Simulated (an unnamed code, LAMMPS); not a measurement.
# A ladder of settings on amorphous SnO2 (72 atoms)

Aim: see how far forces, energy, pressure and gap of amorphous SnO2 (72 atoms) move when the settings change, and what each change costs. A setting counts as converged where the r.m.s. difference of forces stays under 1 % of the r.m.s. force.

Program: the unnamed code. Level of theory: Kohn-Sham DFT, PBE, PAW (set soft_2), plane waves. Results are calculated unless marked as measured.

Most raw output is cut from this account.

## (1) The structure

The cell holds 72 atoms: 24 Sn and 48 O. Its edges and angles: a = 9.851 Å, b = 9.851 Å, c = 9.851 Å, α = 90.0°, β = 90.0°, γ = 90.0°. 72 atoms (24 Sn, 48 O) placed at random at 6.03 g/cm³, melted at 5000 K for 10 ps at fixed volume with the Morse and Coulomb pair potential with partial charges (Pedone, Malavasi, Menziani, Cormack and Segre, J. Phys. Chem. B 110, 11780 (2006)). Quenched from 5000 K to 300 K at 50 K/ps and fixed volume, held 10 ps at zero pressure, then minimised at fixed cell.

Limits known from the start: The quench rate of 50 K/ps far exceeds what a furnace or splat quench reaches, so expect more defects and frozen-in strain than in a real sample. The network of bonds at the start is that of the classical potential that made the cell, and needn't be the one that DFT or experiment would give. The Brillouin zone is sampled at Γ only, in a cell whose shortest periodic width is 10 Å.

## (2) Making the structure

A classical potential makes the cell.

This step: classical MD, Morse and Coulomb pair potential with partial charges (Pedone, Malavasi, Menziani, Cormack and Segre, J. Phys. Chem. B 110, 11780 (2006)) (LAMMPS 22 Jul 2025 - Update 4).

File in.lmp:

```
# melt-quench of Sn24O48
units metal
atom_style charge
boundary p p p
region box block 0 9.9879 0 9.9879 0 9.9879
create_box 2 box
mass 1 118.7100   # Sn
mass 2 15.9990   # O
create_atoms 1 random 24 55172 NULL overlap 1.5 maxtry 2000
create_atoms 2 random 48 55179 NULL overlap 1.5 maxtry 2000
pair_style hybrid/overlay pedone 5.5 coul/long 8.0
pair_coeff * * coul/long
pair_coeff 1 2 pedone 0.079400 2.156770 2.633076 3   # Sn-O
pair_coeff 2 2 pedone 0.042395 1.379316 3.618701 22   # O-O
set type 1 charge 2.4
set type 2 charge -1.2
kspace_style pppm 1.0e-4
neigh_modify delay 0 every 1 check yes
thermo_style custom step time temp pe press density
thermo_modify norm yes
timestep 0.002
thermo 100
min_style cg
minimize 1e-4 1e-4 200 2000
reset_timestep 0
velocity all create 5000 55173 mom yes dist gaussian
fix lim all nve/limit 0.05
fix lan all langevin 5000 5000 0.2 55174 zero yes
thermo 500
run 1000 post no
unfix lim
unfix lan
thermo 833
fix md all nvt temp 5000 5000 0.2
run 5000 post no
unfix md
thermo 4700
fix md all nvt temp 5000 300 0.2
run 47000 post no
unfix md
thermo 1666
fix md all npt temp 300 300 0.2 iso 0 0 2
run 5000 post no
unfix md
thermo 100
min_style cg
minimize 0 1e-3 2000 20000
write_dump all custom glass.dump id type xs ys zs modify sort id
```

Started as:

```console
$ lmp -in in.lmp -log none -nocite
```

## (3) Plane-wave single point

This run is the reference for what follows, at a cutoff of 420 eV.

File input.yaml:

```yaml
crystal:
  lattice:
    - [9.85089, 0.0, 0.0]
    - [0.0, 9.85089, 0.0]
    - [0.0, 0.0, 9.85089]
  atoms:
    - { symbol: Sn, position: [0.73091, 0.67318, 0.33118] }
    - { symbol: Sn, position: [0.04728, 0.22312, 0.43013] }
    - { symbol: Sn, position: [0.50768, 0.18186, 0.09938] }
    - { symbol: Sn, position: [0.77408, 0.46414, 0.57574] }
    - { symbol: Sn, position: [0.22104, 0.70104, 0.38794] }
    - { symbol: Sn, position: [0.49284, 0.71835, 0.59705] }
    - { symbol: Sn, position: [0.98468, 0.20446, 0.94124] }
    - { symbol: Sn, position: [0.20755, 0.46836, 0.74904] }
[... 60 atom lines left out ...]
    - { symbol: O, position: [0.63141, 0.78678, 0.47039] }
    - { symbol: O, position: [0.90185, 0.31165, 0.53445] }
    - { symbol: O, position: [0.38479, 0.7319, 0.02549] }
    - { symbol: O, position: [0.18415, 0.3613, 0.36507] }
kpoints:
  mp_grid: { grid: [1, 1, 1] }
hamiltonian:
  xc: pbe
scf:
  occupations: { method: fermi_dirac, width: 0.025 }
output:
  forces: true
  stress: true
  populations: true
  dos:
    method: { smearing: { sigma: 0.08 } }
    de: 0.1
    projected: { site_lists: { O: [O], Sn: [Sn] } }
  eigenvalues: true
  write_density: true
  write_potential: true
  volumetric_format: npy
```

Started as:

```console
$ dft run input.yaml --threads 4 --pin off --max-ram 8192MiB --backend cpu --events-out ev --progress --plain --runs-dir out
```

Elapsed: 17 s, on 4 threads of Arm Neoverse V2, shared host; peak memory 1.3 GiB.

Read from the output:

```yaml
free_energy: -171794.9383 eV
free_energy_per_atom: -2386.0408 eV/atom
scf_cycles: 11
pressure: 7.604 GPa
r_m_s_force_component: 0.5264 eV/Å
longest_force: 1.804 eV/Å
fermi_energy: 8.423 eV
spacing_of_highest_filled_and_lowest_empty_level: 0.2783 eV
spilling_of_the_projection: 0.005275
```

The r.m.s. force component of 0.53 eV/Å and the pressure of 7.6 GPa set the scale for the differences below.

## (4) Functional HSE06

HSE06 mixes in a quarter of exact exchange at short range, which counters self-interaction, at a higher cost.

This step: Kohn-Sham DFT, HSE06, PAW (set soft_2), plane waves (unnamed code).

input.yaml, the sections that differ from step 3:

```yaml
hamiltonian:
  xc: hse06
output:
  forces: true
  stress: true
  populations: true
  dos:
    method: { smearing: { sigma: 0.1 } }
    de: 0.1
    projected: { site_lists: { O: [O], Sn: [Sn] } }
  eigenvalues: true
# crystal, kpoints, scf: as in step 3
```

Run time: 4.8 min. Hardware: 4 threads; peak memory 3.1 GiB; 18 min of CPU time.

The program notes that the gap was narrow in the semilocal warm-up, the exchange threshold is loose for the stress and the SCF threshold is loose for the stress.

Forces differ from the reference by 171 meV/Å r.m.s., 33 % of their size; the pressure by -8.3 GPa and the gap by +1.5 eV. It took 4.8 min and 24 cycles; the reference's time can't be set against it, since the two runs asked for unlike analyses.

Read from the output:

```yaml
free_energy: -171884.7330 eV
free_energy_per_atom: -2387.2880 eV/atom
scf_cycles: 24
pressure: -0.7383 GPa
r_m_s_force_component: 0.4793 eV/Å
longest_force: 1.666 eV/Å
fermi_energy: 7.987 eV
spacing_of_highest_filled_and_lowest_empty_level: 1.766 eV
spilling_of_the_projection: 0.005652
```

Length of the force by element and coordination:

```csv
element,coordination,atoms,mean length of the force (eV/Å),spread,least,most
O,all,48,0.666,0.267,0.228,1.30
O,2,12,0.841,0.252,0.418,1.30
O,3,35,0.612,0.248,0.228,1.20
O,4,1,0.483,0,0.483,0.483
Sn,all,24,0.962,0.332,0.387,1.67
Sn,4,1,1.48,0,1.48,1.48
Sn,5,9,1.08,0.418,0.387,1.67
Sn,6,14,0.849,0.189,0.425,1.15
```

Löwdin charges by element and coordination (they lack the spilled electrons, 0.049 e an atom on average):

```csv
element,coordination,atoms,mean charge (e),spread,least,most
O,all,48,-0.852,0.0215,-0.903,-0.807
O,2,12,-0.88,0.0117,-0.903,-0.864
O,3,35,-0.842,0.0146,-0.861,-0.807
O,4,1,-0.866,0,-0.866,-0.866
Sn,all,24,1.85,0.018,1.79,1.89
Sn,4,1,1.87,0,1.87,1.87
Sn,5,9,1.86,0.0158,1.84,1.89
Sn,6,14,1.84,0.0174,1.79,1.86
```

Density of states as counts of states in windows of 1 eV (from the Fermi level), total and the larger projections:

```csv
from (eV),to (eV),total,O p,Sn p,Sn s
-10,-9,11.3,6.7,0.4,3.8
-9,-8,14.9,9.0,0.6,4.4
-8,-7,15.9,10.2,1.1,3.5
-7,-6,19.5,14.2,3.3,1.2
-6,-5,34.8,27.1,5.7,0.7
-5,-4,39.8,33.0,4.7,0.5
-4,-3,42.2,38.0,2.4,0.2
-3,-2,61.3,58.3,1.1,0.2
-2,-1,46.0,44.5,0.5,0.1
-1,0,2.3,2.2,0.0,0.0
0,1,1.8,0.2,0.1,1.1
1,2,0.2,0.0,0.0,0.1
2,3,0.3,0.1,0.1,0.1
3,4,6.5,1.8,1.0,2.7
4,5,13.1,3.7,1.8,5.7
```

Between -25 and -10 eV lie 336 more states.

The levels nearest the highest filled one (over half full), pooled over k-points and spins:

```csv
level less the highest filled one (eV),occupation
-0.525,2
-0.493,2
-0.432,2
-0.259,2
-0.217,2
0,2
1.77,0
3.94,0
4.47,0
4.81,0
4.85,0
5.03,0
```

## (5) Cutoff 600 eV

The basis is enlarged, to see how much basis error the reference still holds. It goes from 420 to 600 eV.

This step: Kohn-Sham DFT, PBE, PAW (set soft_2), plane waves (unnamed code).

input.yaml, the sections that differ from step 4:

```yaml
hamiltonian:
  xc: pbe
output:
  forces: true
  stress: true
  populations: true
  dos:
    method: { smearing: { sigma: 0.08 } }
    de: 0.1
    projected: { site_lists: { O: [O], Sn: [Sn] } }
  eigenvalues: true
basis:
  ecutwfc: "600 eV"
# crystal, kpoints, scf: as in step 4
```

Run time: 25 s. Hardware: 4 threads; peak memory 1.9 GiB.

Forces differ from the reference by 1.7 meV/Å r.m.s., 0.32 % of their size, within a tolerance of 1 %; the energy by -5.7 meV/atom and the pressure by -0.045 GPa. It took 25 s and 11 cycles; the reference's time can't be set against it, since the two runs asked for unlike analyses.

## (6) Functional RPBE

This functional strengthens the gradient correction of exchange, which tends to weaken binding against PBE.

This step: Kohn-Sham DFT, RPBE, PAW (set soft_2), plane waves (unnamed code).

input.yaml, the sections that differ from step 5:

```yaml
hamiltonian:
  xc: rpbe
output:
  forces: true
  stress: true
  populations: true
  dos:
    method: { smearing: { sigma: 0.15 } }
    de: 0.1
    projected: { site_lists: { O: [O], Sn: [Sn] } }
  eigenvalues: true
# crystal, kpoints, scf: as in step 5
# basis: removed
```

Wall time 16 s (4 threads); peak memory 1.3 GiB.

Forces differ from the reference by 39 meV/Å r.m.s., 7.4 % of their size; the pressure by +3.7 GPa and the gap by +0.057 eV.

## (7) Dispersion D4

Semilocal functionals miss long-range dispersion, so a term for it is added. Such a term doesn't depend on the density, so the levels stay.

This step: Kohn-Sham DFT, PBE+D4, PAW (set soft_2), plane waves (unnamed code).

input.yaml, as its differences from that of step 6:

```diff
@@ -10,3 +10,4 @@
 hamiltonian:
-  xc: rpbe
+  xc: pbe
+  dispersion: d4
 scf:
```

It took 17 s on 4 threads; peak memory 1.3 GiB.

Forces differ from the reference by 11 meV/Å r.m.s., 2.0 % of their size; the pressure by -3.0 GPa.

## (8) Another setting: basis.ecutwfc = "800 eV"

Changed here: basis.ecutwfc = "800 eV".

This step: Kohn-Sham DFT, PBE, PAW (set soft_2), plane waves (unnamed code).

input.yaml, as its differences from that of step 7:

```diff
@@ -11,3 +11,2 @@
   xc: pbe
-  dispersion: d4
 scf:
@@ -19,3 +18,3 @@
   dos:
-    method: { smearing: { sigma: 0.15 } }
+    method: { smearing: { sigma: 0.1 } }
     de: 0.1
@@ -23 +22,3 @@
   eigenvalues: true
+basis:
+  ecutwfc: "800 eV"
```

Run time: 38 s. Hardware: 4 threads; peak memory 2.9 GiB; 2.4 min of CPU time.

Forces differ from the reference by 1.8 meV/Å r.m.s., 0.34 % of their size, within a tolerance of 1 %; the energy by -6.1 meV/atom and the pressure by -0.051 GPa. It took 38 s and 11 cycles; the reference's time can't be set against it, since the two runs asked for unlike analyses.

## (9) Cost against change

Each row is set against the plane-wave reference (Kohn-Sham DFT, PBE, PAW (set soft_2), plane waves; r.m.s. force component 0.526 eV/Å). Energies are set beside the reference only for runs with its functional, potentials and electron count. The program adds a Pulay correction for the finite basis to its stress, so pressure follows the cutoff otherwise than in a code without one. Times are for 4 threads of Arm Neoverse V2, shared host. The reference's time includes grids, which some other runs skip.

```csv
run,"Δ force, r.m.s. (meV/Å)",share of r.m.s. force (%),Δ energy (meV/atom),Δ pressure (GPa),Δ gap (eV),cycles,time,host memory (GiB)
reference,-,-,-,-,-,11,17 s,1.3
functional HSE06,171,32.6,-,-8.34,1.49,24,4.8 min,3.1
cutoff 600 eV,1.68,0.319,-5.67,-0.0447,0.001,11,25 s,1.9
functional RPBE,39.2,7.44,-,3.69,0.0572,10,16 s,1.3
dispersion D4,10.7,2.04,-,-2.95,0,11,17 s,1.3
basis.ecutwfc = "800 eV",1.8,0.342,-6.06,-0.0512,0.001,11,38 s,2.9
```

## (10) The reference in detail

With the settings judged, the reference run is read for its physics.

Neighbours are counted within 2.52 Å (O-Sn).

Length of the force by element and coordination:

```csv
element,coordination,atoms,mean length of the force (eV/Å),spread,least,most
O,all,48,0.812,0.38,0.0662,1.80
O,2,12,1.13,0.344,0.628,1.80
O,3,35,0.710,0.333,0.0662,1.54
O,4,1,0.566,0,0.566,0.566
Sn,all,24,0.897,0.288,0.372,1.48
Sn,4,1,1.27,0,1.27,1.27
Sn,5,9,0.939,0.368,0.372,1.48
Sn,6,14,0.843,0.202,0.437,1.25
```

Löwdin charges by element and coordination (they lack the spilled electrons, 0.046 e an atom on average):

```csv
element,coordination,atoms,mean charge (e),spread,least,most
O,all,48,-0.802,0.0195,-0.846,-0.762
O,2,12,-0.827,0.0106,-0.846,-0.809
O,3,35,-0.794,0.0141,-0.814,-0.762
O,4,1,-0.815,0,-0.815,-0.815
Sn,all,24,1.74,0.0205,1.67,1.79
Sn,4,1,1.76,0,1.76,1.76
Sn,5,9,1.75,0.0187,1.73,1.79
Sn,6,14,1.74,0.0209,1.67,1.76
```

Density of states as counts of states in windows of 1 eV (from the Fermi level), total and the larger projections:

```csv
from (eV),to (eV),total,O p,Sn p,Sn s
-10,-9,0.0,0.0,0.0,0.0
-9,-8,12.5,7.1,0.4,4.5
-8,-7,14.9,8.6,0.7,4.7
-7,-6,18.1,11.1,1.2,4.3
-6,-5,19.4,14.2,3.7,0.6
-5,-4,36.8,28.4,6.2,0.7
-4,-3,39.8,32.8,4.7,0.5
-3,-2,49.1,44.6,2.4,0.3
-2,-1,64.4,61.6,1.0,0.2
-1,0,33.1,32.0,0.4,0.1
0,1,2.0,0.4,0.1,1.1
1,2,0.0,0.0,0.0,0.0
2,3,6.6,2.2,1.0,2.6
3,4,13.9,4.6,1.6,5.9
4,5,16.9,5.6,2.4,7.1
```

The curve was stored every 0.10 eV, coarse against its broadening of 0.08 eV, so these counts are rough.

Between -22 and -10 eV lie 336 more states.

The levels nearest the highest filled one (over half full), pooled over k-points and spins:

```csv
level less the highest filled one (eV),occupation
-0.479,2
-0.454,2
-0.359,2
-0.249,2
-0.202,2
0,1.99
0.278,0.008
2.37,0
2.84,0
3.11,0
3.15,0
3.32,0
```

Electrostatic potential energy in the bc plane at fractional x = 0.380, with atoms of Sn and O within 0.2 Å of it. With pseudopotentials it is smooth inside the atoms' cores, unlike the true potential.

Ten even steps from '_' (-32 eV) to '@' (15 eV), each cell a mean:
```
@@@@@@@@@@@@@@@@@@@@@@@@%%%%######%%%%**--==##%%%%@@@@@@
@@@@@@@@@@@@@@@@@@@@@@@@++::==%%@@@@@@@@%%%%%%%%%%%%@@@@
@@@@@@@@@@@@@@@@@@@@@@##..____**@@@@@@@@@@%%%%%%%%%%@@@@
@@@@@@@@@@@@@@@@@@@@@@##--__::##@@@@@@@@%%%%%%%%%%@@@@@@
@@@@@@@@@@@@@@@@@@@@%%%%##**%%@@@@@@@@##::::++@@@@@@@@@@
@@@@@@@@@@@@@@@@@@%%%%%%%%%%@@@@@@@@@@==____::%%@@@@@@@@
@@@@@@@@@@@@@@@@@@%%####%%%%@@@@@@@@@@**::..++@@@@@@@@@@
@@@@@@@@@@@@@@@@@@==..::##@@@@@@@@@@@@%%####%%@@@@@@@@@@
@@@@@@@@@@@@@@@@%%..____++@@@@@@@@@@%%####%%%%@@@@@@@@@@
@@@@@@@@@@@@@@@@%%==..::##@@@@@@@@%%%%######%%@@**----##
@@@@@@@@@@@@%%########%%@@@@@@@@@@%%%%####%%%%%%--____--
@@@@@@@@@@%%**==++==++##@@@@@@@@##----##%%%%@@@@++..::**
@@@@@@@@%%**++%%@@@@++**%%@@@@%%--____--%%@@@@@@@@%%%%@@
@@@@@@@@%%**++@@@@@@++++%%@@@@@@==____++%%@@@@@@@@@@@@@@
@@@@@@@@@@##++**%%**==**%%@@@@@@%%####%%@@@@@@@@@@@@@@@@
@@@@@@@@@@%%##++++++**%%%%@@@@@@@@@@@@@@@@@@@@@@@@@@@@@@
@@@@@@@@**--++##%%%%%%@@@@@@@@@@@@@@@@@@@@@@@@@@@@@@@@@@
@@@@@@%%..____**@@@@@@@@@@@@@@@@@@@@@@@@@@@@@@@@@@@@@@@@
@@@@@@%%::__..##@@@@@@@@@@@@@@@@@@@@@@@@@@@@@@%%%%%%@@@@
@@@@@@%%##++##%%@@@@@@@@@@@@%%%%%%@@@@@@@@@@%%%%##%%%%%%
**##%%%%%%%%%%%%@@@@@@@@@@%%######%%@@@@@@%%%%######%%##
__..**%%%%##%%%%@@@@@@@@%%##++==++##%%##****%%########::
____++%%%%%%%%%%@@@@@@@@%%**======**##::____++%%%%%%##..
--==%%@@@@%%@@@@@@@@@@@@%%##++++++####..____==%%%%%%%%++
```
Columns run along b (9.9 Å; values clipped at the 3rd and 97th percentile), rows up along c (9.9 Å). Atoms in or near the plane, at fractional coordinates: Sn at (0.30, 0.44), O at (0.01, 0.06), O at (0.37, 0.64), O at (0.19, 0.25), O at (0.48, 0.88), O at (0.74, 0.76), O at (0.63, 0.46), O at (0.73, 0.03).

[end of part 1 of 2]

[Logs are printed without paths, hosts, clocks, repeated set-up lines and the standing remarks that a program may print on its own settings, such as how far it seeks lower states.]

[Hosts, paths, dates, database ids (printed as entryN), source tags and the programs' standing remarks are cut or masked in the printed files.]
